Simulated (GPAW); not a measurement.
## Cost against accuracy in the optics of CsSnI3

Aim: to see which settings the spectrum of CsSnI3 depends on, and what each costs. The cell comes from an older database entry, whose edges can differ from later determinations, mostly by under a per cent.

Method: DFT, LDA, plane-wave PAW (GPAW data sets), scalar-relativistic, RPA, optical limit, in GPAW 26.7.0.

Report form: the programs' logs are mostly left out.

The database entry behind the starting cell lists a temperature of 500 K, so it need not match the best structure at ambient conditions.

## 1. The structure

Symmetry: Pm-3m, No. 221, cubic system. Conventional cell: a = 6.206 Å, b = 6.206 Å, c = 6.206 Å, α = 90.00°, β = 90.00°, γ = 90.00°. Nearest to Cs lie 12 I at 4.39 Å. Nearest to I lie 2 Sn at 3.10 Å and 4 Cs at 4.39 Å. Nearest to Sn lie 6 I at 3.10 Å. Farther neighbours and most contacts between anions are not listed.

As a file:

```cif
data_structure
_symmetry_space_group_name_H-M 'P 1'
_symmetry_Int_Tables_number 1
_cell_length_a 6.2057
_cell_length_b 6.2057
_cell_length_c 6.2057
_cell_angle_alpha 90.000
_cell_angle_beta 90.000
_cell_angle_gamma 90.000
_cell_volume 238.99
loop_
_atom_site_label
_atom_site_type_symbol
_atom_site_fract_x
_atom_site_fract_y
_atom_site_fract_z
_atom_site_occupancy
Cs1 Cs 0.00000 0.00000 0.00000 1
I2 I 0.50000 0.50000 0.00000 1
I3 I 0.50000 0.00000 0.50000 1
I4 I 0.00000 0.50000 0.50000 1
Sn5 Sn 0.50000 0.50000 0.50000 1
```

## 2. Ground state

First the ground state: is it a metal or has it a gap?

This step: DFT, LDA, plane-wave PAW (GPAW data sets), scalar-relativistic, ground state (GPAW 26.7.0).

gs.py reads:

```python
from ase import Atoms
from ase.dft.bandgap import bandgap
from gpaw import GPAW, PW, FermiDirac

atoms = Atoms(['Cs', 'I', 'I', 'I', 'Sn'],
              cell=[[6.205700000000, 0.000000000000, 0.000000000000],
                    [0.000000000000, 6.205700000000, 0.000000000000],
                    [0.000000000000, 0.000000000000, 6.205700000000]],
              scaled_positions=[[0.000000000000, 0.000000000000, 0.000000000000],
                                [0.500000000000, 0.500000000000, 0.000000000000],
                                [0.500000000000, 0.000000000000, 0.500000000000],
                                [0.000000000000, 0.500000000000, 0.500000000000],
                                [0.500000000000, 0.500000000000, 0.500000000000]],
              pbc=[True, True, True])
atoms.calc = GPAW(mode=PW(500), xc='LDA', kpts={'size': (4, 4, 4), 'gamma': True},
                  occupations=FermiDirac(0.05), maxiter=150, txt='gs.txt')
print('energy (eV)', atoms.get_potential_energy())
print('Fermi level (eV)', atoms.calc.get_fermi_level())
print('valence electrons', atoms.calc.get_number_of_electrons())
print('gap (eV)', bandgap(atoms.calc, output=None)[0])
print('direct gap (eV)', bandgap(atoms.calc, direct=True, output=None)[0])
atoms.calc.write('gs.gpw')
```

Launch:

```bash
$ OMP_NUM_THREADS=1 python gs.py
```

Run time: 27 s. Hardware: 1 thread of Arm Neoverse V1, shared host; peak memory 0.25 GiB.

Numbers from this step:

- energy: -16.11 eV
- Fermi energy: 3.191 eV
- gap on the k-mesh: 0.2694 eV
- direct gap on the mesh: 0.2694 eV
- electrons: 44

There is a gap, 0.27 eV on this mesh (points off the mesh can give less), so no carriers' term is needed.

## 3. Bands for the response

At the fixed density, many empty bands are solved on the mesh of the response, since the spectrum sums over them.

This step: DFT, LDA, plane-wave PAW (GPAW data sets), scalar-relativistic, bands at fixed density (GPAW 26.7.0).

nscf.py reads:

```python
from ase.dft.bandgap import bandgap
from gpaw import GPAW, FermiDirac

calc = GPAW('gs.gpw').fixed_density(kpts={'size': (6, 6, 6), 'gamma': True}, nbands=103, convergence={'bands': 97},
                                    occupations=FermiDirac(0.001), txt='nscf.txt')
print('gap (eV)', bandgap(calc, output=None)[0])
print('direct gap (eV)', bandgap(calc, direct=True, output=None)[0])
print('top band over the Fermi level (eV)', min(calc.get_eigenvalues(kpt=k)[96] for k in range(len(calc.get_ibz_k_points()))) - calc.get_fermi_level())
calc.write('full.gpw', mode='all')
```

Launch:

```bash
$ OMP_NUM_THREADS=1 python nscf.py
```

It took 17 min on 1 thread; peak memory 0.48 GiB.

## 4. Dielectric function, RPA

Local fields let the induced charge screen the field inside the cell, which as a rule lowers ε, most along directions where the density is uneven.

This step: DFT, LDA, plane-wave PAW (GPAW data sets), scalar-relativistic, RPA, optical limit (GPAW 26.7.0).

df.py reads:

```python
from gpaw.response.df import DielectricFunction

df = DielectricFunction('full.gpw', frequencies={'type': 'nonlinear', 'domega0': 0.03, 'omega2': 8},
                        ecut=50,
                        eta=0.1,
                        nbands=97,
                        txt='df.txt')
for direction in ['x']:
    df.get_dielectric_function(xc='RPA', direction=direction, filename=f'df_{direction}.csv')
```

Launch:

```bash
$ OMP_NUM_THREADS=1 python df.py
```

Run time: 74 s. Hardware: 1 thread; peak memory 0.96 GiB.

This step gave:

- electronic dielectric constant ε∞, mean over x, y and z (by symmetry where fewer were run): 33.76

The Im ε, E ∥ x has structure finer than the step of the table below, so its rows give means over 0.5 eV, whole bins alone (the curve runs from 0 to 15.0 eV). Peaks (eV: height): 0.27: 32.6, 0.94: 13.8, 1.52: 13.0, 1.95: 14.8.

Sum at mesh points, not converged in k; values under the direct gap are tails of Lorentzian lines. Table of Im ε, E ∥ x by photon energy; means over each step:

photon energy (eV), Im ε, E ∥ x and a bar:
```
      0.5       11.1 ##############################
      1.0        8.1 #####################
      1.5        9.8 ##########################
      2.0        9.9 ##########################
      2.5        6.8 #################
      3.0        3.9 #########
      3.5        3.7 #########
      4.0        3.0 ######
      4.5        1.9 ###
      5.0        2.1 ####
      5.5        2.7 #####
      6.0        3.4 #######
      6.5        2.9 ######
      7.0        2.1 ####
      7.5        2.0 ###
      8.0        2.3 ####
      8.5        2.4 ####
      9.0        2.2 ####
      9.5        1.4 ##
     10.0        1.2 #
     10.5        1.1 #
     11.0        0.9 
     11.5        1.0 
     12.0        1.1 #
     12.5        1.2 #
     13.0        1.1 #
     13.5        1.0 #
     14.0        0.9 
     14.5        0.8
```

## 5. Broadening, 0.5 eV

The broadening is typed; it stands in for lifetimes and for the finite mesh, and it sets peak heights.

Changes to df.py since step 4:

```diff
@@ -4,3 +4,3 @@
                         ecut=50,
-                        eta=0.1,
+                        eta=0.5,
                         nbands=97,
```

Launch:

```bash
$ OMP_NUM_THREADS=1 python df.py
```

It took 75 s on 1 thread; peak memory 0.97 GiB.

This step gave:

| Item | Value |
| --- | --- |
| electronic dielectric constant ε∞, mean over x, y and z (by symmetry where fewer were run) | 16.22 |

The Im ε has structure finer than the step of the table below, so its rows give means over 0.5 eV, whole bins alone (the curve runs from 0 to 15.0 eV). Peaks (eV: height): base run 0.27: 32.6, 0.94: 13.8, 1.52: 13.0, 1.95: 14.8; broadening, 0.5 eV 1.77: 7.43.

The runs together. The Im ε by photon energy; means over each step:

```
photon energy (eV)  base run  broadening, 0.5 eV
               0.5      11.1                5.52
               1.0      8.05                6.38
               1.5      9.82                7.25
               2.0      9.89                7.19
               2.5      6.83                5.78
               3.0      3.87                4.31
               3.5      3.75                3.60
               4.0      2.96                2.95
               4.5      1.91                2.42
               5.0      2.13                2.40
               5.5      2.69                2.61
               6.0      3.39                2.77
               6.5      2.89                2.60
               7.0      2.14                2.26
               7.5      2.03                2.11
               8.0      2.28                2.13
               8.5      2.37                2.10
               9.0      2.16                1.88
               9.5      1.38                1.53
              10.0      1.20                1.29
              10.5      1.10                1.17
              11.0     0.918                1.06
              11.5     0.986                1.05
              12.0      1.09                1.08
              12.5      1.18                1.09
              13.0      1.07                1.05
              13.5      1.03               0.989
              14.0     0.914               0.921
              14.5     0.836               0.872
```

ε∞ goes from 33.8 to 16.2, at about the same cost with the bands' step included (this step alone took 75 s, against 74 s).

## 6. Fewer bands

Transitions reach only as high as the empty bands summed, and the bands left out also lower the static response.

Changes to df.py since step 5:

```diff
@@ -4,4 +4,4 @@
                         ecut=50,
-                        eta=0.5,
-                        nbands=97,
+                        eta=0.1,
+                        nbands=47,
                         txt='df.txt')
```

Launch:

```bash
$ OMP_NUM_THREADS=1 python df.py
```

The job ended after 33 s (1 thread; peak memory 0.93 GiB).

Read-outs, printed or worked out from the files:

| Quantity | Value |
| --- | --- |
| electronic dielectric constant ε∞, mean over x, y and z (by symmetry where fewer were run) | 33.67 |

The runs together. Table of Im ε by photon energy; read off at these points:

```
photon energy (eV)  base run  fewer bands
              0.00         0            0
              0.27      32.3         32.3
              0.50      5.80         5.79
              1.00      12.1         12.0
              1.50      12.5         12.5
              2.00      13.8         13.8
              2.39      9.17         9.15
              2.50      8.08         8.10
              3.00      3.39         3.37
              3.50      3.36         3.36
              4.00      2.85         2.87
              4.50      1.93         1.92
              5.00      1.96         1.94
              5.50      2.54         2.50
              6.00      3.54         3.46
              6.50      2.83         2.82
              7.00      2.21         2.23
              7.50      2.11            -
              8.00      2.20            -
              8.50      2.42            -
              9.00      2.20            -
              9.50      1.28            -
             10.00      1.24            -
             10.50      1.12            -
             11.00     0.919            -
             11.50     0.999            -
             12.00      1.12            -
             12.50      1.24            -
             13.00      1.05            -
             13.50      1.03            -
             14.00     0.930            -
             14.50     0.826            -
```

ε∞ goes from 33.8 to 33.7, at about the same cost with the bands' step included (this step alone took 33 s, against 74 s).

## 7. Local-field cutoff, 15 eV

Local fields come from the short-wavelength part of the response; the cutoff sets how many plane waves describe it.

df.py reads:

```python
from gpaw.response.df import DielectricFunction

df = DielectricFunction('full.gpw', frequencies={'type': 'nonlinear', 'domega0': 0.03, 'omega2': 8},
                        ecut=15,
                        eta=0.1,
                        nbands=97,
                        txt='df.txt')
for direction in ['x']:
    df.get_dielectric_function(xc='RPA', direction=direction, filename=f'df_{direction}.csv')
```

Launch:

```bash
$ OMP_NUM_THREADS=1 python df.py
```

Run time: 66 s. Hardware: 1 thread; peak memory 0.43 GiB.

Read-outs, printed or worked out from the files:

* electronic dielectric constant ε∞, mean over x, y and z (by symmetry where fewer were run): 35.44

The local-field cutoff is low, so local fields may not be converged.

The Im ε has structure finer than the step of the table below, so its rows give means over 0.5 eV, whole bins alone (the curve runs from 0 to 15.0 eV). Peaks (eV: height): base run 0.27: 32.6, 0.94: 13.8, 1.52: 13.0, 1.95: 14.8; local-field cutoff, 15 eV 0.27: 33.8, 0.94: 15.1, 1.52: 14.1, 1.95: 15.8.

The runs together. The Im ε by photon energy; means over each step:

| photon energy (eV) | base run | local-field cutoff, 15 eV |
| --- | --- | --- |
| 0.5 | 11.1 | 11.5 |
| 1.0 | 8.05 | 8.83 |
| 1.5 | 9.82 | 10.8 |
| 2.0 | 9.89 | 10.5 |
| 2.5 | 6.83 | 6.94 |
| 3.0 | 3.87 | 3.95 |
| 3.5 | 3.75 | 3.79 |
| 4.0 | 2.96 | 2.84 |
| 4.5 | 1.91 | 1.89 |
| 5.0 | 2.13 | 2.19 |
| 5.5 | 2.69 | 2.81 |
| 6.0 | 3.39 | 3.75 |
| 6.5 | 2.89 | 3.22 |
| 7.0 | 2.14 | 2.45 |
| 7.5 | 2.03 | 2.39 |
| 8.0 | 2.28 | 2.85 |
| 8.5 | 2.37 | 2.87 |
| 9.0 | 2.16 | 2.25 |
| 9.5 | 1.38 | 1.40 |
| 10.0 | 1.20 | 1.25 |
| 10.5 | 1.10 | 1.14 |
| 11.0 | 0.918 | 0.982 |
| 11.5 | 0.986 | 1.14 |
| 12.0 | 1.09 | 1.15 |
| 12.5 | 1.18 | 1.26 |
| 13.0 | 1.07 | 1.17 |
| 13.5 | 1.03 | 1.12 |
| 14.0 | 0.914 | 0.972 |
| 14.5 | 0.836 | 0.917 |

ε∞ goes from 33.8 to 35.4, at about the same cost with the bands' step included (this step alone took 66 s, against 74 s).

## 8. Coarser mesh, 4×4×4

The spectrum is a sum over the zone, so the mesh is the first thing to converge.

This step: DFT, LDA, plane-wave PAW (GPAW data sets), scalar-relativistic, bands at fixed density (GPAW 26.7.0).

Changes to nscf.py since step 3:

```diff
@@ -3,3 +3,3 @@
 
-calc = GPAW('gs.gpw').fixed_density(kpts={'size': (6, 6, 6), 'gamma': True}, nbands=103, convergence={'bands': 97},
+calc = GPAW('gs.gpw').fixed_density(kpts={'size': (4, 4, 4), 'gamma': True}, nbands=103, convergence={'bands': 97},
                                     occupations=FermiDirac(0.001), txt='nscf.txt')
```

Launch:

```bash
$ OMP_NUM_THREADS=1 python nscf.py
```

Elapsed: 7.6 min, on 1 thread; peak memory 0.37 GiB.

The run was cut off at its time limit.

## 9. The ladder

Times include the step that made the bands; memory is that of the last step alone.

Times are for 1 thread of Arm Neoverse V1, shared host. The runs compared:

| no. | run | electronic dielectric constant ε∞, mean over x, y and z (by symmetry where fewer were run) | time | memory (GiB) |
| --- | --- | --- | --- | --- |
| 1 | dielectric function, RPA | 33.76 | 19 min | 0.96 |
| 2 | broadening, 0.5 eV | 16.22 | 19 min | 0.97 |
| 3 | fewer bands | 33.67 | 18 min | 0.93 |
| 4 | local-field cutoff, 15 eV | 35.44 | 18 min | 0.43 |

## 10. Outcome

```yaml
electronic_dielectric_constant_eps_infinity_mean_over_x_y_and_z_by_symmetry_where_fewer_were_run_rpa: 33.8
```

What this shows: ε∞ moves most in “broadening, 0.5 eV” (-52 %) and “local-field cutoff, 15 eV” (+5 %). It changes by under 1 % in “fewer bands”. On the mesh the gap is 0.27 eV and the least direct gap 0.27 eV. Across the runs of step 9 the electronic dielectric constant ε∞, mean over x, y and z (by symmetry where fewer were run) runs from 16.2 (broadening, 0.5 eV) to 35.4 (local-field cutoff, 15 eV). Excitons and phonon-assisted transitions are missing; LDA gaps are as a rule too small, which pulls the onset down and ε∞ up. Spin-orbit coupling is left out although heavy atoms are present. The gap is small and seen on the mesh alone; bands may touch between the points, and no carriers' term was added. In the base run the sum runs over mesh points 0.17 Å⁻¹ apart with no interpolation, so peaks are partly noise of the mesh; over so small a direct gap single mesh points weigh heavily, so ε∞, n and their changes from run to run can be far off. Besides steps told in other documents, this task had 1 step that ran out of time; those not told in a step above aren't shown.

[Machine, clock and banner lines and Python warnings are left out of the logs.]

[Logs are printed without paths, hosts, clocks, repeated set-up lines and the standing remarks that a program may print on its own settings, such as how far it seeks lower states.]

[Hosts, paths, dates, database ids (printed as entryN), source tags and the programs' standing remarks are cut or masked in the printed files.]
